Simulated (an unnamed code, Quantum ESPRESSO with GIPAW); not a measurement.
## Rb2Te: NMR parameters from first principles

Aim: the magnetic shielding of every site in Rb2Te.

Method: DFT, PBE, plane-wave PAW (pslibrary 1.0.0 recipes), scalar-relativistic, GIPAW; a patched development version of the program, in Quantum ESPRESSO with GIPAW 8.0dev (patched build).

Report form: the programs' logs are mostly left out.

## 1. The structure

The structure is cubic, space group Fm-3m (No. 225). Conventional cell: a = 8.562 Å, b = 8.562 Å, c = 8.562 Å, α = 90.00°, β = 90.00°, γ = 90.00°. Nearest to Te lie 8 Rb at 3.71 Å. Nearest to Rb lie 4 Te at 3.71 Å. Farther neighbours and most contacts between anions are not listed.

Structure file:

```cif
data_structure
_symmetry_space_group_name_H-M 'P 1'
_symmetry_Int_Tables_number 1
_cell_length_a 6.0544
_cell_length_b 6.0544
_cell_length_c 6.0544
_cell_angle_alpha 60.000
_cell_angle_beta 60.000
_cell_angle_gamma 60.000
_cell_volume 156.93
loop_
_atom_site_label
_atom_site_type_symbol
_atom_site_fract_x
_atom_site_fract_y
_atom_site_fract_z
_atom_site_occupancy
Te1 Te 0.00000 0.00000 0.00000 1
Rb2 Rb 0.75000 0.75000 0.75000 1
Rb3 Rb 0.25000 0.25000 0.25000 1
```

The cell is a computed entry of the Materials Project; it need not be the form that is stable at ambient conditions.

## 2. Ground state

GIPAW is a response on top of the ground state, so the wavefunctions come first. Their errors pass straight into the induced current, hence the tight threshold. No empty states are asked for: the response is solved without them. The mesh has a spacing of 0.26 Å⁻¹ at most. The PAW files were made with ld1.x from the pslibrary 1.0.0 recipes, with GIPAW reconstruction switched on.

Input file scf.in:

```
&control
  calculation = 'scf'
  prefix = 'x'
  outdir = './tmp/'
  pseudo_dir = './'
/
&system
  ibrav = 0
  nat = 3
  ntyp = 2
  ecutwfc = 55
  ecutrho = 330
  nbnd = 12
/
&electrons
  conv_thr = 1.0d-10
  mixing_beta = 0.7
  electron_maxstep = 100
/
ATOMIC_SPECIES
  Te 127.600 Te.pbe-n-kjpaw_psl.1.0.0-gipaw.UPF
  Rb 85.468 Rb.pbe-spn-kjpaw_psl.1.0.0-gipaw.UPF
CELL_PARAMETERS angstrom
  0.00000000 4.28110443 4.28110443
  4.28110443 0.00000000 4.28110443
  4.28110443 4.28110443 0.00000000
ATOMIC_POSITIONS crystal
  Te 0.00000000 0.00000000 0.00000000
  Rb 0.75000000 0.75000000 0.75000000
  Rb 0.25000000 0.25000000 0.25000000
K_POINTS automatic
  5 5 5 0 0 0
```

Launch:

```bash
$ mpirun -np 2 pw.x -nk 2 -in scf.in > scf.out
```

Run time: 80 s. Hardware: 2 MPI ranks of Arm Neoverse N1, shared host; peak memory 0.55 GiB; 2.5 min of CPU time.

It converged in 13 cycles to an estimated accuracy of 2e-12 Ry, on 10 irreducible k-points.

## 3. Magnetic response

The job finds the current that a weak uniform field induces (applied as a long wave, q_gipaw) and the field that this current makes at each nucleus. On atoms with p or d valence electrons much of the paramagnetic part arises close to the nucleus, where the PAW partial waves rebuild the true states. pawproj makes the reconstruction use the PAW data sets' own projectors.

Input file nmr.in:

```
&inputgipaw
  job = 'nmr'
  prefix = 'x'
  tmp_dir = './tmp/'
  restart_mode = 'from_scratch'
  verbosity = 'low'
  q_gipaw = 0.01
  spline_ps = .true.
  conv_threshold = 1.0d-14
  use_nmr_macroscopic_shape = .false.
  pawproj(1) = .true.
  pawproj(2) = .true.
/
```

Launch:

```bash
$ mpirun -np 2 gipaw.x -in nmr.in > nmr.out
```

Run time: 9.1 min. Hardware: 2 MPI ranks; peak memory 0.44 GiB; 18 min of CPU time.

The f-sum rule is met to 0.0020 of 27.3 (0.007 %). Converged shieldings require that this miss be small, but a small miss does not prove them. This build smooths some augmentation functions of the files as it reads them, which, it says, moves results; by how much was not measured here.

From the symmetric part of each tensor, with principal values σ11 ≤ σ22 ≤ σ33: σ_iso is their mean, the span is σ33 − σ11 and the skew 3(σ_iso − σ22)/span. (gipaw.x prints an anisotropy in another convention.)

```tsv
site	atom no.	atoms in cell	σ_iso (ppm)	span (ppm)	skew
Te	1	1	3950	0	-
Rb	2	2	2808	0	-
```

The macroscopic shape term is switched off. For a spherical sample the valence susceptibility of this run would add about 7 ppm to every site, a rough estimate, since the susceptibility converges slowly and lacks part of the PAW terms. Differences within the crystal don't depend on it, but shieldings of different compounds can't be compared to better than a few ppm without it.

Te and Rb sit on cubic site symmetry, where the tensor must be isotropic.

The quadrupolar nuclei (87Rb) sit on sites where the field gradient vanishes by symmetry, so they have no quadrupolar coupling.

## 4. NMR parameters by site

Covalently bonded atoms count as neighbours within 1.18 times the sum of their radii. Otherwise a cation's neighbours lie within 1.2 times its shortest bond (1.3 for large cations, each anion's radius taken off where they differ), and an anion's are the cations that count it.

```tsv
site	atom no.	atoms in cell	surroundings	bonds (Å)	σ_iso (ppm)
Te	1	1	bound to Rb8	3.708	3950
Rb	2	2	RbTe4	3.708	2808
```

## 5. Other settings and structures

Each row names what was changed: another cutoff tests the basis.

Changes of σ_iso (ppm) against the run above (PBE, cutoffs 55 and 330 Ry, mesh 5×5×5, 21 min). Times are CPU times of pw.x and gipaw.x together, on 2 MPI ranks of Arm Neoverse N1, shared host; on a shared host they are rough.

```tsv
run	CPU time	f-sum miss	Te	Rb
cutoffs 35 and 260 Ry (coarse on purpose)	10 min	0.0027	+0.6	-2.6
cutoffs 70 and 420 Ry	21 min	0.0017	-0.1	-0.4
```

The largest move is -2.6 ppm, on Rb, from cutoffs 35 and 260 Ry.

## 6. What goes wrong with a poor setting

For contrast, the same job on a spoilt input.

scf.in: that of step 2 with these lines changed.

```diff
@@ -17,3 +17,3 @@
   mixing_beta = 0.7
-  electron_maxstep = 100
+  electron_maxstep = 5
 /
```

Launch:

```bash
$ mpirun -np 2 pw.x -nk 2 -in scf.in > scf.out
```

Elapsed: 31 s, on 2 MPI ranks; peak memory 0.53 GiB.

The SCF did not converge, so no response was computed. The fault: too few SCF iterations. 

## 7. Summary of results

```
125Te shielding without shape term : 3950 ppm
87Rb shielding without shape term  : 2808 ppm
```

**Reading.** 125Te has one site (bound to Rb8), with isotropic shielding 3950 ppm (shape term left out). A shift needs a reference, δ = σ_ref − σ, fixed on measured compounds; for 125Te of this kind at this level too few were at hand, or they scattered too widely about a line, so none is given. Going to cutoffs 70 and 420 Ry changes no isotropic shielding by more than 0.36 ppm, so the main run is converged in that respect. A finer mesh was not carried through on these files. The cheaper run with cutoffs 35 and 260 Ry takes about 50 % of the time and is off by 0.55 ppm on Te, and by 2.7 ppm at most. Spin-orbit coupling is missing, which matters for Te. The scalar-relativistic files are used with non-relativistic response operators, which weighs most on the heavy atoms' own shieldings. This build of gipaw.x prints that it is not audited and that its numbers are no references by themselves. It also reports spline_ps as false although the input sets it; why was not traced. 1 further run of this session failed or came with warnings and is not shown (1 cut off at the time limit).

[Logs are printed without paths, hosts, clocks, repeated set-up lines and the standing remarks that a program may print on its own settings, such as how far it seeks lower states.]

[Hosts, paths, dates, database ids (printed as entryN), source tags and the programs' standing remarks are cut or masked in the printed files.]

[Where no reference line passes its bar on scatter, no shift is given, so a measured shift of this compound may stand uncompared.]
